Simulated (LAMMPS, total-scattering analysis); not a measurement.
## liquid mixture of acetone and H2O: melt, cool and scatter

Aim: a model of liquid mixture of acetone and H2O on cooling, with the X-ray and neutron patterns it would give.

Method: classical molecular dynamics (LAMMPS): MMFF94-type bonds, angles, torsions and radii, charges as in the data file (Halgren, J. Comput. Chem. 17, 490 (1996)) in harmonic and 12-6 forms; SPC/E water (Berendsen, Grigera and Straatsma, J. Phys. Chem. 91, 6269 (1987)). Composition: 70 acetone and 20 H2O; C 27.6, O 11.8, H 60.5 atom %; 760 atoms.

## The run

The step of 1 fs has to resolve the fastest vibration, that of H. Molecules are dropped in at random, pushed apart by a soft potential and run hot for a few ps, which mixes fast species. Water is rigid (SHAKE), so its O–H and H–H peaks are sharper than measured ones.

data.lmp:

```
liquid mixture of acetone and H2O

760 atoms
6 atom types
670 bonds
4 bond types
1070 angles
5 angle types
840 dihedrals
2 dihedral types
70 impropers
1 improper types

0 20.90892 xlo xhi
0 20.90892 ylo yhi
0 20.90892 zlo zhi

Masses

1 12.0110  # C
2 12.0110  # C
3 15.9990  # O
4 1.0080  # H
5 15.9990  # O
6 1.0080  # H

Bond Coeffs

1 301.5 1.492
2 932 1.222
3 343 1.093
4 1000 1

Angle Coeffs

1 46.78 108.39
2 37.13 108.84
3 82.83 118.02
4 67.5 124.41
5 100 109.47

Dihedral Coeffs

1 -0.073 0.085 0.531 0
2 0.659 -1.407 0.308 0

Improper Coeffs

1 31.52 0

Atoms # full

1 1 1 0.06100 1.6721 1.2357 20.7240 0 0 0
2 1 2 0.44800 2.0057 2.0840 19.5267 0 0 0
3 1 1 0.06100 0.9289 3.0125 19.0340 0 0 0
4 1 3 -0.57000 3.1046 2.0215 18.9777 0 0 0
5 1 4 -0.00000 1.4360 1.8796 0.6658 0 0 1
6 1 4 -0.00000 2.5301 0.6088 0.0735 0 0 1
[... further atoms, bonds and angles left out ...]
```

Contents of in.lmp:

```
# liquid mixture of acetone and H2O
units real
atom_style full
boundary p p p
bond_style harmonic
angle_style harmonic
dihedral_style opls
improper_style harmonic
special_bonds lj 0 0 0.5 coul 0 0 0.75
read_data data.lmp
neigh_modify delay 0 every 1 check yes one 4000
comm_modify cutoff 12.0
timestep 0.5
thermo_style custom step time temp pe press density
thermo_modify norm yes
# push overlapping molecules apart
pair_style soft 2.6
pair_coeff * * 0.0
variable a equal ramp(1,60)
fix ad all adapt 1 pair soft a * * v_a
velocity all create 450 15478 mom yes dist gaussian
fix lim all nve/limit 0.03
fix lan all langevin 450 450 50 15479 zero yes
thermo 1000
run 3000 post no
unfix ad
pair_style lj/cut/coul/long 9.0
pair_modify mix arithmetic tail yes
pair_coeff 1 1 0.0678 3.3680   # C
pair_coeff 2 2 0.0678 3.4070   # C
pair_coeff 3 3 0.0763 2.9870   # O
pair_coeff 4 4 0.0216 2.5400   # H
pair_coeff 5 5 0.1553 3.1660   # O
pair_coeff 6 6 0.0000 1.0000   # H
kspace_style pppm 1.0e-4
thermo 100
minimize 1e-5 1e-3 300 3000
reset_timestep 0
velocity all create 450 15480 mom yes dist gaussian
thermo 1000
run 2000 post no
unfix lim
unfix lan
timestep 1
fix rigidw all shake 1e-5 50 0 b 4 a 5
thermo 1250
fix md all nvt temp 450 450 100
run 5000 post no
unfix md
thermo 1500
fix md all nvt temp 450 340 100
run 3000 post no
unfix md
thermo 4000
fix md all nvt temp 340 340 100
run 8000 post no
unfix md
print "== production at 340 K"
dump d all custom 400 T340.traj id type xu yu zu
dump_modify d sort id format float %.3f
thermo 200
fix md all nvt temp 340 340 100
run 8000 post no
unfix md
undump d
write_dump all custom T340.dump id type xs ys zs modify sort id
thermo 1500
fix md all nvt temp 340 300 100
run 3000 post no
unfix md
thermo 4000
fix md all nvt temp 300 300 100
run 8000 post no
unfix md
print "== production at 300 K"
dump d all custom 400 T300.traj id type xu yu zu
dump_modify d sort id format float %.3f
thermo 200
fix md all nvt temp 300 300 100
run 8000 post no
unfix md
undump d
write_dump all custom T300.dump id type xs ys zs modify sort id
```

```console
$ lmp -in in.lmp -log none -nocite
```

```text
[a thinned log: between the lines shown up to 5 are left out unmarked, longer gaps are marked]
LAMMPS (22 Jul 2025 - Update 4)
Reading data file ...
  orthogonal box = (0 0 0) to (20.90892 20.90892 20.90892)
  760 atoms
  orthogonal box = (0 0 0) to (20.90892 20.90892 20.90892)
  670 bonds
  1070 angles
  840 dihedrals
  70 impropers
   Step          Time           Temp          PotEng         Press         Density
         0   0              450            0.14869548    -672.81907      0.80399964
      1000   500            423.89599      1.0939733      12334.512      0.80399964
      2000   1000           414.64587      1.0617854      14641.231      0.80399964
      3000   1500           420.22365      1.0469651      17398.62       0.80399964
[... 7 lines left out ...]
      3100   1550           420.22365     -0.89487264     2233.154       0.80399964
[... 6 lines left out ...]
     0.581683763395028  -1.09671023675041  -1.09723366618891
[... 13 lines left out ...]
      7000   6000           441.52196      0.15316945    -1172.7544      0.80399964
[... 13 lines left out ...]
== production at 340 K (one thermo line in eight is kept)
[... 6 lines left out ...]
     26000   25000          347.01158     -0.20869242    -825.7856       0.80399964
[... 11 lines left out ...]
     37000   36000          320.94262     -0.30198577    -3227.946       0.80399964
Loop time of 22.702 s on 1 MPI rank(s) for 8000 steps with 760 atoms
== production at 300 K (one thermo line in eight is kept)
   Step          Time           Temp          PotEng         Press         Density
     37000   36000          320.94262     -0.30198577    -3227.9156      0.80399964
     38600   37600          289.12698     -0.26668062    -155.01584      0.80399964
     40200   39200          293.78679     -0.2605369     -444.76877      0.80399964
     41800   40800          310.81374     -0.31985429     2219.392       0.80399964
     43400   42400          300.43048     -0.27532269    -3467.6928      0.80399964
     45000   44000          295.88489     -0.26288496     348.8453       0.80399964
Loop time of 22.9323 s on 1 MPI rank(s) for 8000 steps with 760 atoms
```

It took 2.2 min on 1 thread of Arm Neoverse V1 (shared host), peak memory 0.15 GiB.

## Analysis

The totals are in Faber–Ziman form. Below 4 Å⁻¹ the partials are summed on the cell's own reciprocal vectors (from 0.30 Å⁻¹) and folded with a Gaussian of σ = 0.07 Å⁻¹; above it they are transforms of g(r) out to 10.4 Å, tapered over the last 40 %. X-rays take neutral-atom form factors, neutrons coherent lengths (C 6.6472, O 5.8037, H 6.6681 fm). Hydrogen is taken as deuterium. G(r) = 4πrρ₀[g(r) − 1] carries the resolution of a Lorch-windowed transform up to 20 Å⁻¹. The patterns are simulated, not measured. Fixed charges and no polarisation: packing, hydrogen bonds, ion pairing where there are ions, and mobility carry the force field's bias. Each stop is averaged over 20 or 21 frames.

| T (K) | state | density (g/cm³) | first clear X-ray maximum (Å⁻¹) | its height (X-ray) | first clear neutron maximum (Å⁻¹) | its height (neutron) | O–O (Å) | O around O | held | D over the elements, rough (10⁻⁹ m²/s) |
| --- | --- | --- | --- | --- | --- | --- | --- | --- | --- | --- |
| 340 | liquid | 0.804 | 1.44 | 2.56 | 1.52 | 1.88 | 2.64 | 0.93 | volume, 0.0 GPa mean | 3.8 (C) |
| 300 | liquid | 0.804 | 1.46 | 2.81 | 1.48 | 2.01 | 2.66 | 0.89 | volume, 0.0 GPa mean | 2.4 (C) |

neutron S(Q):

```
Q (Å⁻¹)  340 K  300 K
    0.8   0.48   0.45
    1.1   0.94   0.86
    1.4   1.73   1.90
    1.7   1.54   1.52
    2.0   1.21   1.18
    2.3   1.06   1.06
    2.6   0.88   0.89
    2.9   0.81   0.80
    3.2   0.79   0.78
    3.5   0.81   0.81
    3.8   0.82   0.82
    4.1   0.82   0.82
    4.4   0.83   0.83
    4.7   0.84   0.85
    5.0   0.88   0.88
    5.3   0.92   0.92
    5.6   0.95   0.95
    5.9   0.99   0.99
    6.2   1.04   1.04
    6.5   1.10   1.09
    6.8   1.12   1.13
    7.1   1.14   1.14
    7.4   1.15   1.15
    7.7   1.14   1.15
    8.0   1.11   1.11
    8.3   1.07   1.06
    8.6   1.02   1.02
    8.9   0.97   0.97
```

At 300 K the maxima of S(Q), Q in Å⁻¹ (height), are X-ray: 1.46 (2.81), 3.35 (0.88), 5.73 (1.45), 8.60 (1.03); neutron: 1.48 (2.01), 7.59 (1.15), 12.58 (1.09), 18.50 (1.08). Its shells:

```csv
pair,first peak (Å),g there,first minimum (Å),g there,neighbours,kind,X-ray weight (f = Z),neutron weight
O–H,1.00,10.8,1.24,0.00,"0.4 H per O, 0.1 O per H",within molecules,0.11,0.13
C–H,1.09,28.1,1.40,0.00,"2.0 H per C, 0.9 C per H",within molecules,0.19,0.34
C–O,1.22,23.6,1.58,0.00,"0.3 O per C, 0.8 C per O",within molecules,0.30,0.06
C–C,1.50,20.8,1.90,0.00,1.3,within molecules,0.27,0.08
H–H,1.78,5.5,2.06,0.13,1.9,within molecules,0.04,0.38
O–O,2.66,2.6,3.22,0.21,0.9,between molecules,0.09,0.01
```

The tapered transform alone would put 1.89 at the neutron maximum of 1.48 Å⁻¹, where the reciprocal vectors give 2.01: a cut in r lowers sharp peaks, which is why the direct sum is used there.

**Reading.** From 340 to 300 K the sample stays a liquid at fixed density. Distances within molecules give the sharpest pair functions, and with hydrogen they rule the neutron S(Q) at high Q: O–H 1.00 Å, C–H 1.09 Å, C–O 1.22 Å, C–C 1.50 Å and H–H 1.78 Å (first peaks only). Between molecules or ions, shells with a clear end include O–O at 2.66 Å (0.9 O per O). On the last frame 100 % of the H on O, N or F point at an acceptor of another molecule or at an anion within hydrogen-bond range (2.35 Å to O, N, F; 2.85 Å to Cl, Br, I).

[Logs are printed without paths, hosts, clocks, repeated set-up lines and the standing remarks that a program may print on its own settings, such as how far it seeks lower states.]
